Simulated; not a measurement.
Entries from a set of simulations; values are calculated unless marked as measured.

```json
{"subject": "From HSE06 to G0W0: In2O3 (R-3c)", "lattice_ang": [[2.7435, 1.584, 4.8367], [-2.7435, 1.584, 4.8367], [0.0, -3.1679, 4.8367]], "atoms": [["In", 0.3573, 0.3573, 0.3573], ["In", 0.1427, 0.1427, 0.1427], ["In", 0.6427, 0.6427, 0.6427], ["In", 0.8573, 0.8573, 0.8573], ["O", 0.548, 0.952, 0.25], ["O", 0.25, 0.548, 0.952], ["O", 0.952, 0.25, 0.548], ["O", 0.452, 0.048, 0.75], ["O", 0.75, 0.452, 0.048], ["O", 0.048, 0.75, 0.452]], "method": "G0W0 on HSE06, plane waves, PAW (and 1 further level or step)", "program": "unnamed code", "settings_of_one_run": "cutoff 420 eV, 4×4×4 k-mesh, default PAW, empty bands 691, screening cutoff 180 eV, screening contour deformation, QP bands (v3, c3)", "cost": "2 runs, 2.7 min in all on 1 × NVIDIA H100 80GB HBM3 (shared by 3 runs) with 3 threads of AMD EPYC 7R13 (Zen 3), shared host (the runs of this entry)", "notes": "In doubt: masses and optical values from hybrid runs of this build are listed as unsure (in some of the runs), which bears on the screening that GW takes from such a start. The cell and positions come from the Crystallography Open Database and are kept as given unless a step says otherwise. This is not the form that In2O3 usually takes at ambient conditions. Limits: no spin-orbit coupling. The differences hold parts that these runs do not separate: finite bands, cutoffs and mesh, points of the zone that were not corrected, the start of G0W0, spin-orbit coupling missing from it, static nuclei, no electron-hole attraction, and what each experiment reads as the gap. How much each gives is not known from the steps shown.", "results": {"hse06_gap_over_mesh_and_listed_points": "2.824 eV, direct, at k = Γ", "g0w0_hse06_gap_over_all_13_irreducible_mesh_points": "3.286 eV, from k = (0.000, 0.000, 0.250) to k = Γ", "gw_settings": "4×4×4 mesh, 691 empty bands, screening to 180 eV", "known_limits": "finite bands, screening cutoff and k mesh; no spin-orbit coupling in G0W0; d shells not analysed"}}
```

[Paths, hosts, dates, memory and timing lines, banners, echoed tables and standing remarks are left out of the program output.]

[Logs are printed without paths, hosts, clocks, repeated set-up lines and the standing remarks that a program may print on its own settings, such as how far it seeks lower states.]

[Runs of the session that timed out or met a known fault of the program may be left out.]

[Cells called generated may have been cut or substituted from an entry of the Crystallography Open Database or the Materials Project.]

[Hosts, paths, dates, database ids (printed as entryN), source tags and the programs' standing remarks are cut or masked in the printed files.]
